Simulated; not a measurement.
# Bands, cutoff and cost in G0W0 for CrPbO4 (Crocoite)

How do accuracy and time trade against each other in G0W0 on CrPbO4 (Crocoite)?

Program: an electronic-structure code. Level of theory: G0W0 on LDA, plane waves, PAW. Results are calculated unless marked as measured.

This is a report of a sequence of runs, with most program output left out.

## (1) The structure

The structure is monoclinic, space group P2_1/c (No. 14). The conventional cell has a = 6.790 Å, b = 7.430 Å, c = 8.718 Å, α = 90.00°, β = 127.10°, γ = 90.00°. Cr has 4 O at 1.63 to 1.66 Å nearest. Nearest to Pb lie 6 O at 2.46 to 2.73 Å. Nearest to O lie 1 Cr at 1.66 Å and 2 Pb at 2.46 to 2.54 Å. Nearest to O lie 1 Cr at 1.64 Å and 1 Pb at 2.47 Å. O has 1 Cr at 1.64 Å and 1 Pb at 2.53 Å nearest. Nearest to O lie 1 Cr at 1.63 Å and 2 Pb at 2.56 to 2.73 Å. Farther neighbours and most contacts between anions are not listed.

Geometry: measured cell, ions relaxed with LDA. The runs that relaxed it are not among those shown. Spin-orbit coupling is left out unless a step names it.

## (2) 680 empty bands, screening to 90 eV

G0W0 replaces the xc potential by the self-energy, built once from these orbitals. Only a window of levels is corrected, while the sums run over the empty bands that the input names. This step takes hard PAW files.

input.yaml reads:

```yaml
crystal:
  lattice:
    - [6.79, 0.0, 0.0]
    - [0.0, 7.43, 0.0]
    - [-5.2586571924, 0.0, 6.9533725059]
  atoms:
    - { symbol: Cr, position: [0.6827455781, 0.1648256637, 0.7987421291] }
    - { symbol: Cr, position: [0.3172544219, 0.6648256637, 0.7012578709] }
    - { symbol: Cr, position: [0.3172544219, 0.8351743363, 0.2012578709] }
    - { symbol: Cr, position: [0.6827455781, 0.3351743363, 0.2987421291] }
    - { symbol: Pb, position: [0.1871410961, 0.1341125341, 0.7842370291] }
    - { symbol: Pb, position: [0.8128589039, 0.6341125341, 0.7157629709] }
    - { symbol: Pb, position: [0.8128589039, 0.8658874659, 0.2157629709] }
    - { symbol: Pb, position: [0.1871410961, 0.3658874659, 0.2842370291] }
    - { symbol: O, position: [0.6494316439, 0.0945511798, 0.9623487129] }
    - { symbol: O, position: [0.3505683561, 0.5945511798, 0.5376512871] }
    - { symbol: O, position: [0.3505683561, 0.9054488202, 0.0376512871] }
    - { symbol: O, position: [0.6494316439, 0.4054488202, 0.4623487129] }
    - { symbol: O, position: [0.8549356126, 0.3467126587, 0.8754310506] }
    - { symbol: O, position: [0.1450643874, 0.8467126587, 0.6245689494] }
    - { symbol: O, position: [0.1450643874, 0.6532873413, 0.1245689494] }
    - { symbol: O, position: [0.8549356126, 0.1532873413, 0.3754310506] }
    - { symbol: O, position: [0.1828208078, 0.5129152685, 0.7454805302] }
    - { symbol: O, position: [0.8171791922, 1.0129152685, 0.7545194698] }
    - { symbol: O, position: [0.8171791922, 0.4870847315, 0.2545194698] }
    - { symbol: O, position: [0.1828208078, -0.0129152685, 0.2454805302] }
    - { symbol: O, position: [0.4038137271, 0.2105375638, 0.6106746281] }
    - { symbol: O, position: [0.5961862729, 0.7105375638, 0.8893253719] }
    - { symbol: O, position: [0.5961862729, 0.7894624362, 0.3893253719] }
    - { symbol: O, position: [0.4038137271, 0.2894624362, 0.1106746281] }
kpoints:
  mp_grid: { grid: [4, 2, 2] }
hamiltonian:
  xc: lda
  pseudopotentials: { kind: paw, source: dft }
scf:
  occupations: { method: fixed }
gw:
  n_empty_bands: 680
  ecut_chi: 90.0
  qp_bands: [v4, c4]
  qp_kpoints: band_edges
  screening: { model: contour_deformation }
```

On the command line:

```sh
$ dft run input.yaml --threads 16 --pin off --max-ram 82944MiB --backend cuda --events-out ev --progress --plain --runs-dir out --devices 1 --max-vram 78GiB
```

Wall time 66 s (1 × NVIDIA GB200 (shared by 2 runs) with 16 threads of Arm Neoverse V2, shared host); peak memory 8.2 GiB.

Numbers from this step:

| Item | Value |
| --- | --- |
| bands summed | 800 |
| RPA ε∞ on this mesh (eigenvalues) | 4.610, 4.955, 6.031 |
| plane waves in the screening matrix | 685 |
| q-points in the mesh | 16 |
| G0W0 gap on the mesh | 3.460 eV |
| k of the valence top | -0.5, 0, -0.5 |
| k of the conduction bottom | -0.5, 0, 0 |
| starting gap on the mesh | 1.806 eV |
| Z at the valence top | 0.7378 |
| Z at the conduction bottom | 0.7234 |
| least direct G0W0 gap on the computed points | 3.529 eV |

The gap on the mesh goes from 1.81 eV to 3.46 eV, a correction of +1.65 eV. Between the two edge states, bare exchange in place of the xc potential would open the gap by 9.49 eV, and correlation takes back 7.84 eV.

## (3) 1463 empty bands, screening to 150 eV

Bands and screening cutoff are moved together, since each hides the error of the other.

input.yaml, as its differences from that of step 2:

```diff
@@ -38,4 +38,4 @@
 gw:
-  n_empty_bands: 680
-  ecut_chi: 90.0
+  n_empty_bands: 1463
+  ecut_chi: 150.0
   qp_bands: [v4, c4]
```

Wall time 2.6 min (1 × NVIDIA GB200 (shared by 2 runs) with 16 threads); peak memory 14 GiB; 6.5 min of CPU time.

This step gave:

```
bands summed                                 : 1583
RPA ε∞ on this mesh (eigenvalues)            : 4.581, 4.916, 5.986
plane waves in the screening matrix          : 1459
q-points in the mesh                         : 16
G0W0 gap on the mesh                         : 3.450 eV
k of the valence top                         : -0.5, 0, -0.5
k of the conduction bottom                   : -0.5, 0, 0
starting gap on the mesh                     : 1.806 eV
Z at the valence top                         : 0.7331
Z at the conduction bottom                   : 0.7185
least direct G0W0 gap on the computed points : 3.519 eV
```

Against the run with 4×2×2 mesh, 680 empty bands, screening to 90 eV, hard PAW files, the gap moves by −0.009 eV.

## (4) 2961 empty bands, screening to 240 eV

input.yaml, as its differences from that of step 3:

```diff
@@ -38,4 +38,4 @@
 gw:
-  n_empty_bands: 1463
-  ecut_chi: 150.0
+  n_empty_bands: 2961
+  ecut_chi: 240.0
   qp_bands: [v4, c4]
```

It took 6.6 min on 1 × NVIDIA GB200 (shared by 2 runs) with 16 threads; peak memory 30 GiB; 15 min of CPU time.

Numbers from this step:

* bands summed: 3081
* RPA ε∞ on this mesh (eigenvalues): 4.571, 4.903, 5.968
* plane waves in the screening matrix: 2963
* G0W0 gap on the mesh: 3.459 eV
* k of the valence top: -0.5, 0, -0.5
* k of the conduction bottom: -0.5, 0, 0
* starting gap on the mesh: 1.806 eV
* least direct G0W0 gap on the computed points: 3.526 eV

Against the run with 4×2×2 mesh, 1463 empty bands, screening to 150 eV, hard PAW files, the gap moves by +0.009 eV.

## (5) Changing the k mesh: 4×4×4 mesh, 680 empty bands, screening to 90 eV, hard PAW files

Only the mesh changes. It samples the long-range screening, which converges on its own terms. Bands and cutoff differ from the step before, so it is read against an earlier run that matches them.

input.yaml, as its differences from that of step 4:

```diff
@@ -31,3 +31,3 @@
 kpoints:
-  mp_grid: { grid: [4, 2, 2] }
+  mp_grid: { grid: [4, 4, 4] }
 hamiltonian:
@@ -38,4 +38,4 @@
 gw:
-  n_empty_bands: 2961
-  ecut_chi: 240.0
+  n_empty_bands: 680
+  ecut_chi: 90.0
   qp_bands: [v4, c4]
```

Elapsed: 7.8 min, on 1 × NVIDIA GB200 (shared by 2 runs) with 16 threads; peak memory 15 GiB.

Numbers from this step:

- bands summed: 800
- RPA ε∞ on this mesh (eigenvalues): 4.606, 4.961, 6.014
- plane waves in the screening matrix: 685
- G0W0 gap on the mesh: 3.422 eV
- k of the valence top: -0.5, 0, 0.25
- k of the conduction bottom: -0.5, 0, 0
- starting gap on the mesh: 1.752 eV
- least direct G0W0 gap on the computed points: 3.505 eV

Against the run with 4×2×2 mesh, 680 empty bands, screening to 90 eV, hard PAW files, the gap moves by −0.04 eV, while the start moved by −0.05 eV. A band edge is found at another k point on this mesh.

## (6) Convergence and cost

Times are wall times on 1 × NVIDIA GB200 (shared by 2 runs) with 16 threads of Arm Neoverse V2, shared host, good to a factor of about two.

| mesh | files | frequency | bands summed | cutoff (eV) | start (eV) | G0W0 (eV) | time | host memory (GiB) |
| --- | --- | --- | --- | --- | --- | --- | --- | --- |
| 4×2×2 | hard PAW | contour deformation | 800 | 90 | 1.806 | 3.460 | 66 s | 8.2 |
| 4×2×2 | hard PAW | contour deformation | 1583 | 150 | 1.806 | 3.450 | 2.6 min | 14 |
| 4×2×2 | hard PAW | contour deformation | 3081 | 240 | 1.806 | 3.459 | 6.6 min | 30 |
| 4×4×4 | hard PAW | contour deformation | 800 | 90 | 1.752 | 3.422 | 7.8 min | 15 |

The parts of the quasiparticle energy at the two band edges (eV; QP = start + Σx + Σc − Vxc):

| run | edge | start | Σx | Σc | Vxc | Z | QP |
| --- | --- | --- | --- | --- | --- | --- | --- |
| 800 bands | valence top | 6.26 | -23.75 | 2.84 | -20.94 | 0.74 | 6.28 |
| 800 bands | conduction bottom | 8.07 | -17.99 | -5.00 | -24.67 | 0.72 | 9.74 |
| 1583 bands | valence top | 6.26 | -23.75 | 2.56 | -20.94 | 0.73 | 6.01 |
| 1583 bands | conduction bottom | 8.07 | -17.99 | -5.28 | -24.67 | 0.72 | 9.46 |
| 3081 bands | valence top | 6.26 | -23.75 | 2.33 | -20.94 | 0.73 | 5.78 |
| 3081 bands | conduction bottom | 8.07 | -17.99 | -5.51 | -24.67 | 0.71 | 9.24 |

## (7) Outcome

| Property | Result |
| --- | --- |
| 800 bands, 90 eV | 3.460 eV |
| 1583 bands, 150 eV | 3.450 eV |
| 3081 bands, 240 eV | 3.459 eV |
| mesh and start | 4×2×2, LDA |

In words: From 800 to 3081 bands the gap moves by −0.0003 eV while the time grows 6.0-fold. Σc changes by −0.50 eV at the valence top and −0.50 eV at the conduction bottom, so the levels themselves move more than the gap between them. The gap turns back along the series, so no limit is drawn from it. On the 4×4×4 mesh in place of 4×2×2 the gap differs by −0.04 eV, of which −0.05 eV is already in the start. The 4×2×2 mesh misses a band edge: on 4×4×4 the LDA gap is 1.75 eV, so these values are not the fundamental gap, which lies some 0.05 eV lower. The 4×2×2 mesh is coarse for this cell (its supercell is 15 Å along the shortest edge). The RPA ε∞ on it, from the LDA start, is 4.57, 4.90 and 5.97; such meshes misread the long-range screening, most where the gap is narrow. The runs have no spin polarisation. For a closed low-spin shell that is the natural state; where a d or f shell is open it is a constraint, and the gap is then not the crystal's own. With d states at the gap, one-shot GW leans hard on its start. The many-body steps are scalar-relativistic: spin-orbit coupling is not in them.

[Paths, hosts, dates, memory and timing lines, banners, echoed tables and standing remarks are left out of the program output.]

[Logs are printed without paths, hosts, clocks, repeated set-up lines and the standing remarks that a program may print on its own settings, such as how far it seeks lower states.]

[Runs of the session that timed out or met a known fault of the program may be left out.]

[Cells called generated may have been cut or substituted from an entry of the Crystallography Open Database or the Materials Project.]

[Hosts, paths, dates, database ids (printed as entryN), source tags and the programs' standing remarks are cut or masked in the printed files.]
